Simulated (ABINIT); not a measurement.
# How slowly RPA converges: KMgH3 (Pm-3m), part 2 of 2

How does the RPA correlation energy of KMgH3 (Pm-3m) approach its basis limit?

ABINIT 10.8.3.22 (patched build); LDA and many-body steps on it, plane waves.

So far. Step 2 (Empty states on the mesh, 2×2×2 mesh, 225 bands): On this mesh the gap is 2.048 eV. Step 3 (RPA energy: 2×2×2 mesh, 42 bands, screening to 43.5 eV): Local fields lower ε∞ by 11 %. On a Γ-centred mesh this coarse the value itself is usually too large, while a short band sum pulls it down.

### 5. RPA energy: 2×2×2 mesh, 137 bands, screening to 108.8 eV

Level of this step: RPA screening on LDA, plane waves, norm-conserving pseudopotentials (ABINIT).

run.abi

```
acell 3*1.0 Angstrom
rprim 
  4.025000000000 0.000000000000 0.000000000000
  0.000000000000 4.025000000000 0.000000000000
  0.000000000000 0.000000000000 4.025000000000
ntypat 3
znucl 19 12 1
natom 5
typat 1 2 3 3 3
xred 
  0.000000000000 0.000000000000 0.000000000000
  0.500000000000 0.500000000000 0.500000000000
  0.000000000000 0.500000000000 0.500000000000
  0.500000000000 0.000000000000 0.500000000000
  0.500000000000 0.500000000000 0.000000000000
pp_dirpath "pseudos"
pseudos "K.upf, Mg.upf, H.upf"
ecut 38
ngkpt 2 2 2
nshiftk 1
shiftk 0 0 0
kptopt 1
chksymbreak 0
istwfk *1
occopt 1
irdwfk 1
optdriver 3
nband 137
ecuteps 4
inclvkb 2
awtr 1
symchi 1
gwcalctyp 1
nfreqre 0
nfreqim 8
gwrpacorr 1
indata_prefix "in"
outdata_prefix "out"
tmpdata_prefix "tmp"
```

On the command line:

```
> abinit run.abi > log
```

Numbers of over 12 decimals in the logs are rounded to 6 here.

What it wrote:

```text
.Version 10.8.3.22 of ABINIT. v10.8.2 released Aug 2026.

 Symmetries : space group Pm -3 m (#221); Bravais cP (primitive cubic)
[... echo of the input left out ...]
== DATASET  1 ==================================================================
-   mpi_nproc: 1, omp_nthreads: -1 (-1 if OMP is not activated)

--- !DatasetInfo
iteration_state: {dtset: 1, }
dimensions: {natom: 5, nkpt: 4, mband: 137, nsppol: 1, nspinor: 1, nspden: 1, mpw: 4950, }
cutoff_energies: {ecut:  38.0, pawecutdg:  -1.0, }
[...]
[... chi0 elements left out ...]
  [... further frequencies ...]

 For q-point:  0.000010 0.000020 0.000030
  dielectric constant =   4.4034
  dielectric constant without local fields =   4.9247

  Average fulfillment of the sum rule on Im[epsilon] for q-point    1 :     66.99  [%]
[... wings left out ...]
  q-point number  2        q = ( 0.500000, 0.000000, 0.000000) [r.l.u.]
--------------------------------------------------------------------------------
[... chi0 elements left out ...]
  [... further frequencies ...]

  Average fulfillment of the sum rule on Im[epsilon] for q-point    2 :     70.57  [%]

 [... 2 further q-points ...]
```

Wall time 25 s (1 MPI rank of Arm Neoverse V1, shared host); peak memory 0.3 GiB.

This step gave:

```
ε∞ with local fields, on this mesh, along the program's q direction : 4.403
the same without local fields                                       : 4.925
plasma frequency                                                    : 21.57 eV
plane waves in the screening matrix                                 : 171
RPA correlation energy                                              : -14.50 eV
```

### 6. RPA energy: 2×2×2 mesh, 205 bands, screening to 144.2 eV

Edit run.abi of step 5 so:

```diff
@@ -27,4 +27,4 @@
 optdriver 3
-nband 137
-ecuteps 4
+nband 205
+ecuteps 5.3
 inclvkb 2
```

On the command line:

```
> abinit run.abi > log
```

What it wrote:

```text
.Version 10.8.3.22 of ABINIT. v10.8.2 released Aug 2026.

 Symmetries : space group Pm -3 m (#221); Bravais cP (primitive cubic)
[... echo of the input left out ...]
== DATASET  1 ==================================================================
-   mpi_nproc: 1, omp_nthreads: -1 (-1 if OMP is not activated)

--- !DatasetInfo
iteration_state: {dtset: 1, }
dimensions: {natom: 5, nkpt: 4, mband: 205, nsppol: 1, nspinor: 1, nspden: 1, mpw: 4950, }
cutoff_energies: {ecut:  38.0, pawecutdg:  -1.0, }
[...]
[... chi0 elements left out ...]
  [... further frequencies ...]

 For q-point:  0.000010 0.000020 0.000030
  dielectric constant =   4.4051
  dielectric constant without local fields =   4.9264

  Average fulfillment of the sum rule on Im[epsilon] for q-point    1 :     74.78  [%]
[... wings left out ...]
  q-point number  2        q = ( 0.500000, 0.000000, 0.000000) [r.l.u.]
--------------------------------------------------------------------------------
[... chi0 elements left out ...]
  [... further frequencies ...]

  Average fulfillment of the sum rule on Im[epsilon] for q-point    2 :     77.67  [%]

 [... 2 further q-points ...]
```

Elapsed: 54 s, on 1 MPI rank; peak memory 0.5 GiB.

Numbers from this step:

```yaml
eps_infinity_with_local_fields_on_this_mesh_along_the_program_s_q_direction: 4.405
the_same_without_local_fields: 4.926
plasma_frequency: 21.57 eV
plane_waves_in_the_screening_matrix: 251
rpa_correlation_energy: -16.88 eV
```

### 7. RPA energy: 2×2×2 mesh, 79 bands, screening to 136.1 eV, 2 frequencies

Edit run.abi of step 6 so:

```diff
@@ -27,4 +27,4 @@
 optdriver 3
-nband 205
-ecuteps 5.3
+nband 79
+ecuteps 5
 inclvkb 2
@@ -34,3 +34,3 @@
 nfreqre 0
-nfreqim 8
+nfreqim 2
 gwrpacorr 1
```

On the command line:

```
> abinit run.abi > log
```

What it wrote:

```text
.Version 10.8.3.22 of ABINIT. v10.8.2 released Aug 2026.

 Symmetries : space group Pm -3 m (#221); Bravais cP (primitive cubic)
[... echo of the input left out ...]
== DATASET  1 ==================================================================
-   mpi_nproc: 1, omp_nthreads: -1 (-1 if OMP is not activated)

--- !DatasetInfo
iteration_state: {dtset: 1, }
dimensions: {natom: 5, nkpt: 4, mband: 79, nsppol: 1, nspinor: 1, nspden: 1, mpw: 4950, }
cutoff_energies: {ecut:  38.0, pawecutdg:  -1.0, }
[...]
[... chi0 elements left out ...]
  [... further frequencies ...]

 For q-point:  0.000010 0.000020 0.000030
  dielectric constant =   4.3941
  dielectric constant without local fields =   4.9209

  Average fulfillment of the sum rule on Im[epsilon] for q-point    1 :     54.33  [%]
[... wings left out ...]
  q-point number  2        q = ( 0.500000, 0.000000, 0.000000) [r.l.u.]
--------------------------------------------------------------------------------
[... chi0 elements left out ...]
  [... further frequencies ...]

  Average fulfillment of the sum rule on Im[epsilon] for q-point    2 :     59.62  [%]

 [... 2 further q-points ...]
```

Run time: 15 s. Hardware: 1 MPI rank; peak memory 0.25 GiB.

Numbers from this step:

| Item | Value |
| --- | --- |
| ε∞ with local fields, on this mesh, along the program's q direction | 4.394 |
| the same without local fields | 4.921 |
| plasma frequency | 21.57 eV |
| plane waves in the screening matrix | 251 |
| RPA correlation energy | -13.61 eV |

### 8. The rungs together

Times are wall times on 1 MPI rank of Arm Neoverse V1, shared host, good to a factor of about two.

| bands | cutoff (eV) | plane waves | frequencies | E_c (eV/atom) | time |
| --- | --- | --- | --- | --- | --- |
| 42 | 43.5 | 33 | 8 | -1.286 | 6 s |
| 79 | 70.7 | 81 | 8 | -2.145 | 11 s |
| 137 | 108.8 | 171 | 8 | -2.900 | 25 s |
| 205 | 144.2 | 251 | 8 | -3.376 | 54 s |
| 79 | 136.1 | 251 | 2 | -2.723 | 15 s |

### 9. Results

```yaml
2x2x2_mesh_42_bands_screening_to_43p5_ev: -1.286 eV/atom
2x2x2_mesh_79_bands_screening_to_70p7_ev: -2.145 eV/atom
2x2x2_mesh_137_bands_screening_to_108p8_ev: -2.900 eV/atom
2x2x2_mesh_205_bands_screening_to_144p2_ev: -3.376 eV/atom
limit_by_the_two_highest_rungs: -4.28 eV/atom
```

In words: Rows off the diagonal of bands and cutoff are checks and stay out of the ladder. The energy is still falling: −0.475 eV/atom over the last rung. A line in cutoff^(−3/2) puts the limit near -4.28 eV/atom, 27 % beyond the top rung; the pair below gives -3.73, so the estimate is rough. The value holds the valence electrons of these pseudopotentials alone, on one mesh; differences between structures converge far faster than the total.

[Paths, hosts, dates, memory and timing lines, banners, echoed tables and standing remarks are left out of the program output.]

[Logs are printed without paths, hosts, clocks, repeated set-up lines and the standing remarks that a program may print on its own settings, such as how far it seeks lower states.]

[Runs of the session that timed out or met a known fault of the program may be left out.]

[Hosts, paths, dates, database ids (printed as entryN), source tags and the programs' standing remarks are cut or masked in the printed files.]

[G0W0 gaps are taken among the corrected bands and points alone; a level outside them can change the order at an edge.]

[Where the unnamed code stands beside ABINIT at settings called matched, ABINIT's density can come from a denser mesh and the files from another edition; pairs whose starting gaps differed by over 0.03 eV were left out, so agreement reads better than it is.]
